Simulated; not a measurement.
# FeAgO2: parallel and opposed starts, part 2 of 2

Does FeAgO2 prefer parallel or opposed moments?

Plane-wave spin-polarised DFT; first run at PBEsol with U = 4.5 eV on Fe d; each input names its own settings.

So far, largest site moment (μB): step 2 (order 1, typed as ferro ++) 3.93.

The database entry behind the starting cell has ideal inner coordinates that were not refined, so it need not match the best structure at ambient conditions.

In doubt: couplings from runs with rigid moments are approximate, which bears on exchange couplings and what follows from them.

**3. Start 2: antiferro q=(0,1/2,0) +−+−**

Level of this step: PBEsol with U = 4.5 eV on Fe d; plane-wave spin-polarised DFT, collinear, default PAW files, self-consistent single point.

Wavevectors q are in fractions of the reciprocal vectors of the first cell as typed.

Opposed moments come next; the k mesh has the same density, so that energies compare.

The shells start from the occupation matrices of the lowest run so far, in the hope that the orders share one orbital state.

This order needs a doubled cell of 16 atoms.

input.yaml

```yaml
crystal:
  lattice:
    - [3.039, 0.0, 0.0]
    - [-3.039, 5.2637024042, 0.0]
    - [0.0, 0.0, 12.395]
  atoms:
    - { symbol: Fe, position: [0.0, 0.0, 0.0], spin: 4.0 }
    - { symbol: Fe, position: [0.0, 0.5, 0.0], spin: -4.0 }
    - { symbol: Fe, position: [0.0, 0.0, 0.5], spin: 4.0 }
    - { symbol: Fe, position: [0.0, 0.5, 0.5], spin: -4.0 }
    - { symbol: Ag, position: [0.3333333333, 0.3333333334, 0.25] }
    - { symbol: Ag, position: [0.3333333333, 0.8333333333, 0.25] }
    - { symbol: Ag, position: [0.6666666667, 0.1666666666, 0.75] }
    - { symbol: Ag, position: [0.6666666667, 0.6666666666, 0.75] }
    - { symbol: O, position: [0.3333333333, 0.3333333334, 0.0833] }
    - { symbol: O, position: [0.3333333333, 0.8333333333, 0.0833] }
    - { symbol: O, position: [0.6666666667, 0.1666666666, 0.5833] }
    - { symbol: O, position: [0.6666666667, 0.6666666666, 0.5833] }
    - { symbol: O, position: [0.3333333333, 0.3333333334, 0.4167] }
    - { symbol: O, position: [0.3333333333, 0.8333333333, 0.4167] }
    - { symbol: O, position: [0.6666666667, 0.1666666666, 0.9167] }
    - { symbol: O, position: [0.6666666667, 0.6666666666, 0.9167] }
magnetization:
  spin_polarized: true
kpoints:
  mp_grid: { grid: [10, 5, 4] }
hamiltonian:
  xc: pbesol
  hubbard:
    occupation_matrices:
      a0_more:
        matrix:
          - [0.9979, 0.0, 0.0, 0.0, 0.0]
          - [0.0, 0.9962, 0.0, 0.0, -0.0016]
          - [0.0, 0.0, 0.9962, -0.0016, 0.0]
          - [0.0, 0.0, -0.0016, 0.9965, 0.0]
          - [0.0, -0.0016, 0.0, 0.0, 0.9965]
      a0_less:
        matrix:
          - [0.0655, 0.0, 0.0, 0.0, 0.0]
          - [0.0, 0.2331, 0.0, 0.0, 0.1201]
          - [0.0, 0.0, 0.2331, 0.1201, 0.0]
          - [0.0, 0.0, 0.1201, 0.1846, 0.0]
          - [0.0, 0.1201, 0.0, 0.0, 0.1846]
      a1_more:
        matrix:
          - [0.9979, 0.0, 0.0, 0.0, 0.0]
          - [0.0, 0.9962, 0.0, 0.0, 0.0016]
          - [0.0, 0.0, 0.9962, 0.0016, 0.0]
          - [0.0, 0.0, 0.0016, 0.9965, 0.0]
          - [0.0, 0.0016, 0.0, 0.0, 0.9965]
      a1_less:
        matrix:
          - [0.0655, 0.0, 0.0, 0.0, 0.0]
          - [0.0, 0.2331, 0.0, 0.0, -0.1201]
          - [0.0, 0.0, 0.2331, -0.1201, 0.0]
          - [0.0, 0.0, -0.1201, 0.1846, 0.0]
          - [0.0, -0.1201, 0.0, 0.0, 0.1846]
    sites:
      - { site: 0, l: d, u_eff: 4.5, starting_ns: [{ spin: up, occupation_matrix: a0_more }, { spin: down, occupation_matrix: a0_less }] }
      - { site: 1, l: d, u_eff: 4.5, starting_ns: [{ spin: up, occupation_matrix: a0_less }, { spin: down, occupation_matrix: a0_more }] }
      - { site: 2, l: d, u_eff: 4.5, starting_ns: [{ spin: up, occupation_matrix: a1_more }, { spin: down, occupation_matrix: a1_less }] }
      - { site: 3, l: d, u_eff: 4.5, starting_ns: [{ spin: up, occupation_matrix: a1_less }, { spin: down, occupation_matrix: a1_more }] }
    projectors: ortho-atomic
scf:
  occupations: { method: fermi_dirac, width: 0.1 }
  lower_state_search: "off"
checkpoint:
  write: ground.run
  compress: false
  write_wavefunctions: false
  write_every: 100000
```

The run is started by

```sh
> dft run input.yaml --threads 4 --pin off --max-ram 8192MiB --backend cpu --events-out ev --progress --plain --runs-dir out
```

Numbers of over 12 decimals in the logs are rounded to 6 here.

What it wrote:

```text
[...]
Crystal: 16 atoms, lattice volume = 198.275 Å³
Basis set: ecut = 420 eV, 3835 PW (Γ)
Bands: 123, of which v1, the nominal top of the filled ones, is band 94 counted from 1 (93 counted from 0)
Symmetry: 8 space group operations
[...]
k-points: 54 of 200
[...]
Starting moments: Σ|m| = 16 μB on 4 of 16 sites
Starting magnetic order: antiferromagnet; a translation exchanges its spin sublattices: spin-degenerate at every k-point
[...]
the translation (0, 0.5, 0) carries every atom to within crystal.symmetry.tolerance of an atom of its element with the starting moment reversed, but both spin channels are solved: the dense FFT box has an odd point count along it
SCF iter   1: F=—  HF=-52356.483095 eV  |F-HF|=—  |Δ(HF+E_count)|=         —  Δρ=4.80e-2 (↑4.80e-2 ↓4.80e-2)  dr2=1.12e1  dr2_m=1.95e0  M=-0.000 μB ∫|m|=17.390 μB  β_m=1.00  ethr=3.10e-3  ⟨swp⟩=5.2  Hψ=44442  notcnv=0  defer=140
[...]
SCF iter  14: F=-52356.251504 eV  HF=-52356.251504 eV  |F-HF|=5.65e-8  |Δ(HF+E_count)|=   5.63e-8  Δρ=4.09e-6 (↑4.06e-6 ↓4.09e-6)  dr2=8.38e-8  dr2_m=2.86e-9  M=0.000 μB ∫|m|=17.985 μB  ethr=5.32e-11  ⟨swp⟩=2.0  Hψ=35976  notcnv=0
SCF 1 converged in 14 iterations: F = -52356.251504 eV  dr2 = 8.38e-8
[...]
SCF converged after 14 iterations
Magnetization: 0.0000 μB (94.0000 up, 94.0000 down)
Absolute magnetization: 18.0093 μB (∫|ρ↑−ρ↓|, with the PAW one-centre terms)
[...]
Per-site moments (μB) at R_I (Å): [(3.910269, 0.839777), (-3.910268, 0.839777), (3.910269, 0.839777), (-3.910268, 0.839777), (-0.00237311, 0.852327), (0.00237308, 0.852327), (0.00237308, 0.852327), (-0.00237311, 0.852327), (-0.087334, 0.839777), (0.087334, 0.839777), (0.087334, 0.839777), (-0.087334, 0.839777), (-0.087334, 0.839777), (0.087334, 0.839777), (0.087334, 0.839777), (-0.087334, 0.839777)]
Free energy (F): -52356.251504 eV
[...]
Internal energy: -52356.250044 eV  (E = F + TS)
E sigma→0 (E₀):  -52356.250774 eV
Entropy (-TS):   -0.001459 eV (-0.091 meV/atom)
Fermi energy:    12.172060 eV
[...]
--- Specified on-site occupations, and those of the state reported ---
  electrons in the specified blocks: 23.5368 specified, 23.5773 found
  site 3 (l=d) ↑: largest change of an orbital's occupation 0.0160; electrons 0.9009 specified, 0.9155 found; spectral distance 0.0184
[...]
site 0 (l=d) ↓: largest change of an orbital's occupation 0.0160; electrons 0.9009 specified, 0.9155 found; spectral distance 0.0184
[...]
Occupation matrices written to <dir>
```

Elapsed: 52 s, on 4 threads of Arm Neoverse V1, shared host; peak memory 2.3 GiB.

Site moment by atom:

```csv
atom,site moment (μB)
Fe1,3.91
Fe2,-3.91
Fe3,3.91
Fe4,-3.91
Ag5,0.00
Ag6,0.00
Ag7,0.00
Ag8,0.00
O9,-0.09
O10,0.09
O11,0.09
O12,-0.09
O13,-0.09
O14,0.09
O15,0.09
O16,-0.09
```

The run ends antiferromagnetic, with moments up to 3.91 μB, 6.08 meV an atom below the first run in free energy.

**4. Order 3, typed as antiferro +−**

The density is converged from the given moments; the state reached depends on that start.

The shells start from the occupation matrices of the lowest run so far, in the hope that the orders share one orbital state.

input.yaml

```yaml
crystal:
  lattice:
    - [3.039, 0.0, 0.0]
    - [-1.5195, 2.6318512021, 0.0]
    - [0.0, 0.0, 12.395]
  atoms:
    - { symbol: Fe, position: [0.0, 0.0, 0.0], spin: 4.0 }
    - { symbol: Fe, position: [0.0, 0.0, 0.5], spin: -4.0 }
    - { symbol: Ag, position: [0.3333333333, 0.6666666667, 0.25] }
    - { symbol: Ag, position: [0.6666666667, 0.3333333333, 0.75] }
    - { symbol: O, position: [0.3333333333, 0.6666666667, 0.0833] }
    - { symbol: O, position: [0.6666666667, 0.3333333333, 0.5833] }
    - { symbol: O, position: [0.3333333333, 0.6666666667, 0.4167] }
    - { symbol: O, position: [0.6666666667, 0.3333333333, 0.9167] }
magnetization:
  spin_polarized: true
kpoints:
  mp_grid: { grid: [10, 10, 4] }
hamiltonian:
  xc: pbesol
  hubbard:
    occupation_matrices:
      a0_more:
        matrix:
          - [0.9975, 0.0, 0.0004, 0.0001, 0.0]
          - [0.0, 0.9939, 0.0, 0.0, -0.0023]
          - [0.0004, 0.0, 0.995, -0.0023, 0.0]
          - [0.0001, 0.0, -0.0023, 0.9961, 0.0]
          - [0.0, -0.0023, 0.0, 0.0, 0.9962]
      a0_less:
        matrix:
          - [0.0727, 0.0, -0.0039, 0.0033, 0.0]
          - [0.0, 0.2463, 0.0, 0.0, 0.1143]
          - [-0.0039, 0.0, 0.227, 0.1146, 0.0]
          - [0.0033, 0.0, 0.1146, 0.1809, 0.0]
          - [0.0, 0.1143, 0.0, 0.0, 0.1886]
      a1_more:
        matrix:
          - [0.9975, 0.0, -0.0004, 0.0001, 0.0]
          - [0.0, 0.9939, 0.0, 0.0, 0.0023]
          - [-0.0004, 0.0, 0.995, 0.0023, 0.0]
          - [0.0001, 0.0, 0.0023, 0.9961, 0.0]
          - [0.0, 0.0023, 0.0, 0.0, 0.9962]
      a1_less:
        matrix:
          - [0.0727, 0.0, 0.0039, 0.0033, 0.0]
          - [0.0, 0.2463, 0.0, 0.0, -0.1143]
          - [0.0039, 0.0, 0.227, -0.1146, 0.0]
          - [0.0033, 0.0, -0.1146, 0.1809, 0.0]
          - [0.0, -0.1143, 0.0, 0.0, 0.1886]
    sites:
      - { site: 0, l: d, u_eff: 4.5, starting_ns: [{ spin: up, occupation_matrix: a0_more }, { spin: down, occupation_matrix: a0_less }] }
      - { site: 1, l: d, u_eff: 4.5, starting_ns: [{ spin: up, occupation_matrix: a1_less }, { spin: down, occupation_matrix: a1_more }] }
    projectors: ortho-atomic
scf:
  occupations: { method: fermi_dirac, width: 0.1 }
  lower_state_search: "off"
checkpoint:
  write: ground.run
  compress: false
  write_wavefunctions: false
  write_every: 100000
```

What it wrote:

```text
Warning: crystal.symmetry: narrowed to the stabiliser of the occupation matrices — unitary ops 12 → 4, anti-unitary 12 → 4; lowered by the specified shells (site 0, l: d), (site 1, l: d); largest admitted image defect 1.3e-15, smallest excluded 1.4e-2 — at a splitting's scale: the group the occupation matrices' own texture admits
[...]
Crystal: 8 atoms, lattice volume = 99.138 Å³
[...]
Free energy (F): -26178.096010 eV
[...]
Internal energy: -26178.095214 eV  (E = F + TS)
E sigma→0 (E₀):  -26178.095612 eV
Entropy (-TS):   -0.000796 eV (-0.100 meV/atom)
Fermi energy:    12.116996 eV
[...]
--- Specified on-site occupations, and those of the state reported ---
  electrons in the specified blocks: 11.7884 specified, 11.7743 found
[...]
Occupation matrices written to <dir>
[key lines of the parts left out:]
SCF converged after 14 iterations
Magnetization: -0.0000 μB (47.0000 up, 47.0000 down)
```

Elapsed: 27 s, on 4 threads; peak memory 1.3 GiB.

Site moment by atom:

```csv
atom,site moment (μB)
Fe1,3.93
Fe2,-3.93
Ag3,0.00
Ag4,0.00
O5,0.28
O6,-0.28
O7,-0.28
O8,0.28
```

The run ends antiferromagnetic, with moments up to 3.93 μB, 2.36 meV an atom below the first run in free energy.

**5. Run 4 (antiferro q=(0,0,1/2) +−+−)**

The shells start from the occupation matrices of the lowest run so far, in the hope that the orders share one orbital state.

This order needs a doubled cell of 16 atoms.

input.yaml, as its differences from that of step 4:

```diff
@@ -4,3 +4,3 @@
     - [-1.5195, 2.6318512021, 0.0]
-    - [0.0, 0.0, 12.395]
+    - [0.0, 0.0, 24.79]
   atoms:
@@ -8,8 +8,16 @@
     - { symbol: Fe, position: [0.0, 0.0, 0.5], spin: -4.0 }
-    - { symbol: Ag, position: [0.3333333333, 0.6666666667, 0.25] }
-    - { symbol: Ag, position: [0.6666666667, 0.3333333333, 0.75] }
-    - { symbol: O, position: [0.3333333333, 0.6666666667, 0.0833] }
-    - { symbol: O, position: [0.6666666667, 0.3333333333, 0.5833] }
-    - { symbol: O, position: [0.3333333333, 0.6666666667, 0.4167] }
-    - { symbol: O, position: [0.6666666667, 0.3333333333, 0.9167] }
+    - { symbol: Fe, position: [0.0, 0.0, 0.25], spin: 4.0 }
+    - { symbol: Fe, position: [0.0, 0.0, 0.75], spin: -4.0 }
+    - { symbol: Ag, position: [0.3333333333, 0.6666666667, 0.125] }
+    - { symbol: Ag, position: [0.3333333333, 0.6666666667, 0.625] }
+    - { symbol: Ag, position: [0.6666666667, 0.3333333333, 0.375] }
+    - { symbol: Ag, position: [0.6666666667, 0.3333333333, 0.875] }
+    - { symbol: O, position: [0.3333333333, 0.6666666667, 0.04165] }
+    - { symbol: O, position: [0.3333333333, 0.6666666667, 0.54165] }
+    - { symbol: O, position: [0.6666666667, 0.3333333333, 0.29165] }
+    - { symbol: O, position: [0.6666666667, 0.3333333333, 0.79165] }
+    - { symbol: O, position: [0.3333333333, 0.6666666667, 0.20835] }
+    - { symbol: O, position: [0.3333333333, 0.6666666667, 0.70835] }
+    - { symbol: O, position: [0.6666666667, 0.3333333333, 0.45835] }
+    - { symbol: O, position: [0.6666666667, 0.3333333333, 0.95835] }
 magnetization:
@@ -17,3 +25,3 @@
 kpoints:
-  mp_grid: { grid: [10, 10, 4] }
+  mp_grid: { grid: [10, 10, 2] }
 hamiltonian:
@@ -52,3 +60,5 @@
       - { site: 0, l: d, u_eff: 4.5, starting_ns: [{ spin: up, occupation_matrix: a0_more }, { spin: down, occupation_matrix: a0_less }] }
-      - { site: 1, l: d, u_eff: 4.5, starting_ns: [{ spin: up, occupation_matrix: a1_less }, { spin: down, occupation_matrix: a1_more }] }
+      - { site: 1, l: d, u_eff: 4.5, starting_ns: [{ spin: up, occupation_matrix: a0_less }, { spin: down, occupation_matrix: a0_more }] }
+      - { site: 2, l: d, u_eff: 4.5, starting_ns: [{ spin: up, occupation_matrix: a1_more }, { spin: down, occupation_matrix: a1_less }] }
+      - { site: 3, l: d, u_eff: 4.5, starting_ns: [{ spin: up, occupation_matrix: a1_less }, { spin: down, occupation_matrix: a1_more }] }
     projectors: ortho-atomic
```

What it wrote:

```text
[...]
Crystal: 16 atoms, lattice volume = 198.275 Å³
Basis set: ecut = 420 eV, 3851 PW (Γ)
Bands: 123, of which v1, the nominal top of the filled ones, is band 94 counted from 1 (93 counted from 0)
Symmetry: 4 space group operations
k-points: 62 of 200 (time reversal used)
[...]
Starting moments: Σ|m| = 16 μB on 4 of 16 sites
[...]
Free energy (F): -52356.173191 eV
[...]
Internal energy: -52356.170970 eV  (E = F + TS)
E sigma→0 (E₀):  -52356.172080 eV
Entropy (-TS):   -0.002221 eV (-0.139 meV/atom)
Fermi energy:    12.136385 eV
[...]
--- Specified on-site occupations, and those of the state reported ---
  electrons in the specified blocks: 23.5768 specified, 23.5438 found
[...]
Occupation matrices written to <dir>
[key lines of the parts left out:]
SCF converged after 15 iterations
Magnetization: 0.0000 μB (94.0000 up, 94.0000 down)
```

The job ended after 70 s (4 threads; peak memory 2.2 GiB).

The run ends antiferromagnetic, with moments up to 3.93 μB, 1.18 meV an atom below the first run in free energy.

**6. Order 5, typed as ferro ++**

An open shell under U can end in several orbital states, so this order is run again from the occupation matrices of the lowest run so far.

input.yaml

```yaml
crystal:
  lattice:
    - [3.039, 0.0, 0.0]
    - [-1.5195, 2.6318512021, 0.0]
    - [0.0, 0.0, 12.395]
  atoms:
    - { symbol: Fe, position: [0.0, 0.0, 0.0], spin: 4.0 }
    - { symbol: Fe, position: [0.0, 0.0, 0.5], spin: 4.0 }
    - { symbol: Ag, position: [0.3333333333, 0.6666666667, 0.25] }
    - { symbol: Ag, position: [0.6666666667, 0.3333333333, 0.75] }
    - { symbol: O, position: [0.3333333333, 0.6666666667, 0.0833] }
    - { symbol: O, position: [0.6666666667, 0.3333333333, 0.5833] }
    - { symbol: O, position: [0.3333333333, 0.6666666667, 0.4167] }
    - { symbol: O, position: [0.6666666667, 0.3333333333, 0.9167] }
magnetization:
  spin_polarized: true
kpoints:
  mp_grid: { grid: [10, 10, 4] }
hamiltonian:
  xc: pbesol
  hubbard:
    occupation_matrices:
      a0_more:
        matrix:
          - [0.9975, 0.0, 0.0004, 0.0001, 0.0]
          - [0.0, 0.9939, 0.0, 0.0, -0.0023]
          - [0.0004, 0.0, 0.995, -0.0023, 0.0]
          - [0.0001, 0.0, -0.0023, 0.9961, 0.0]
          - [0.0, -0.0023, 0.0, 0.0, 0.9962]
      a0_less:
        matrix:
          - [0.0727, 0.0, -0.0039, 0.0033, 0.0]
          - [0.0, 0.2463, 0.0, 0.0, 0.1143]
          - [-0.0039, 0.0, 0.227, 0.1146, 0.0]
          - [0.0033, 0.0, 0.1146, 0.1809, 0.0]
          - [0.0, 0.1143, 0.0, 0.0, 0.1886]
      a1_more:
        matrix:
          - [0.9975, 0.0, -0.0004, 0.0001, 0.0]
          - [0.0, 0.9939, 0.0, 0.0, 0.0023]
          - [-0.0004, 0.0, 0.995, 0.0023, 0.0]
          - [0.0001, 0.0, 0.0023, 0.9961, 0.0]
          - [0.0, 0.0023, 0.0, 0.0, 0.9962]
      a1_less:
        matrix:
          - [0.0727, 0.0, 0.0039, 0.0033, 0.0]
          - [0.0, 0.2463, 0.0, 0.0, -0.1143]
          - [0.0039, 0.0, 0.227, -0.1146, 0.0]
          - [0.0033, 0.0, -0.1146, 0.1809, 0.0]
          - [0.0, -0.1143, 0.0, 0.0, 0.1886]
    sites:
      - { site: 0, l: d, u_eff: 4.5, starting_ns: [{ spin: up, occupation_matrix: a0_more }, { spin: down, occupation_matrix: a0_less }] }
      - { site: 1, l: d, u_eff: 4.5, starting_ns: [{ spin: up, occupation_matrix: a1_more }, { spin: down, occupation_matrix: a1_less }] }
    projectors: ortho-atomic
scf:
  occupations: { method: fermi_dirac, width: 0.1 }
  lower_state_search: "off"
checkpoint:
  write: ground.run
  compress: false
  write_wavefunctions: false
  write_every: 100000
```

What it wrote:

```text
[...]
Crystal: 8 atoms, lattice volume = 99.138 Å³
Basis set: ecut = 420 eV, 1913 PW (Γ)
Bands: 62, of which v1, the nominal top of the filled ones, is band 47 counted from 1 (46 counted from 0)
Symmetry: 8 space group operations
k-points: 93 of 400
[...]
Starting moments: Σ|m| = 8 μB on 2 of 8 sites
[...]
Free energy (F): -26178.077141 eV
[...]
Internal energy: -26178.075641 eV  (E = F + TS)
E sigma→0 (E₀):  -26178.076391 eV
Entropy (-TS):   -0.001500 eV (-0.187 meV/atom)
Fermi energy:    12.145185 eV
[...]
--- Specified on-site occupations, and those of the state reported ---
  electrons in the specified blocks: 11.7884 specified, 11.7695 found
[...]
Occupation matrices written to <dir>
[key lines of the parts left out:]
SCF converged after 15 iterations
Magnetization: 9.9981 μB (51.9991 up, 42.0009 down)
```

The job ended after 26 s (4 threads; peak memory 1.1 GiB).

The run ends ferromagnetic, with moments up to 3.93 μB.

It ends on the same state as the earlier run of this order.

**7. Energies of the orders**

Lowest of the starts tried; no proof of the ground state. Ranking, by row:

```csv
typed order,final state,order kept,energy over the lowest (meV an atom),energy (meV a magnetic atom),largest moment (μB),net moment (μB a cell),atoms
"antiferro q=(0,1/2,0) +-+-",antiferromagnetic,yes,0,0,3.91,0,16
antiferro +-,antiferromagnetic,yes,3.718,14.87,3.93,0,8
"antiferro q=(0,0,1/2) +-+-",antiferromagnetic,yes,4.895,19.58,3.933,0,16
ferro ++,ferromagnetic,yes,6.076,24.3,3.935,9.998,8
```

**8. Do the couplings give these energies?**

Couplings from a run on the lowest state (rigid moments), the nearest shells, then any above a tenth of the largest J:

```csv
pair,distance (Å),mean J (meV),range within the shell (meV)
Fe–Fe,3.04,-8.12,0.13
Fe–Fe,5.26,-0.852,0
Fe–Fe,6.08,-1.48,0.052
Fe–Fe,6.20,-1.15,0
Fe–Fe,6.90,-0.131,0.014
Fe–Fe,8.04,-0.0391,0.032
Fe–Fe,8.13,-0.117,0.010
Fe–Fe,8.68,-0.0976,0.0096
```

With E = −Σ J e·e over ordered pairs, summed pair by pair out to 10.15 Å, the orders cost (meV a magnetic atom):

```csv
typed order,self-consistent,from the couplings
"antiferro q=(0,1/2,0) +-+-",0.0,0.0
antiferro +-,14.9,62.7
"antiferro q=(0,0,1/2) +-+-",19.6,69.7
ferro ++,24.3,76.6
```

**9. Outcome**

| Item | Value |
| --- | --- |
| lowest state found | antiferromagnetic (typed antiferro q=(0,1/2,0) +−+−) |
| largest site moment in that state | 3.91 μB |
| net moment a cell in that state | 0 μB |
| next state | antiferromagnetic, 14.9 meV a magnetic atom higher |

Of the runs that finished, the antiferromagnetic state from the start «antiferro q=(0,1/2,0) +−+−» lies lowest, with moments up to 3.91 μB, 15 meV a magnetic atom below the next, another antiferromagnetic state. The moments on Fe change by no more than 1 % between the orders, so they keep their size. A coupling run on the lowest state with moments reads a negative rotation (-73 meV a cell at q = (0.30, -0.40, 0.00) of its cell, a point of a coarse mesh), so another order, collinear or not, may lie lower; for orders in the ranking the self-consistent energies outweigh this reading. The couplings rank the orders as the self-consistent runs do, but miss their sizes by more than the largest.

To bear in mind: Only 4 distinct end states were reached, which is no proof of the ground state: further patterns and wavevectors are not in the ranking. The cell is a database entry; whether it is the phase that this substance takes at low temperature was not checked, so the results belong to this structure alone. The program's own search for lower states was off in the run that this rests on.

[Logs and program files are shortened in this print: banners, set-up blocks, solver, clock and traceback lines can be left out without a mark of their own.]

[Logs are printed without paths, hosts, clocks, repeated set-up lines and the standing remarks that a program may print on its own settings, such as how far it seeks lower states.]

[Hosts, paths, dates, database ids (printed as entryN), source tags and the programs' standing remarks are cut or masked in the printed files.]

[Where a cell is said to come from a database of computed structures, the database is the Materials Project.]
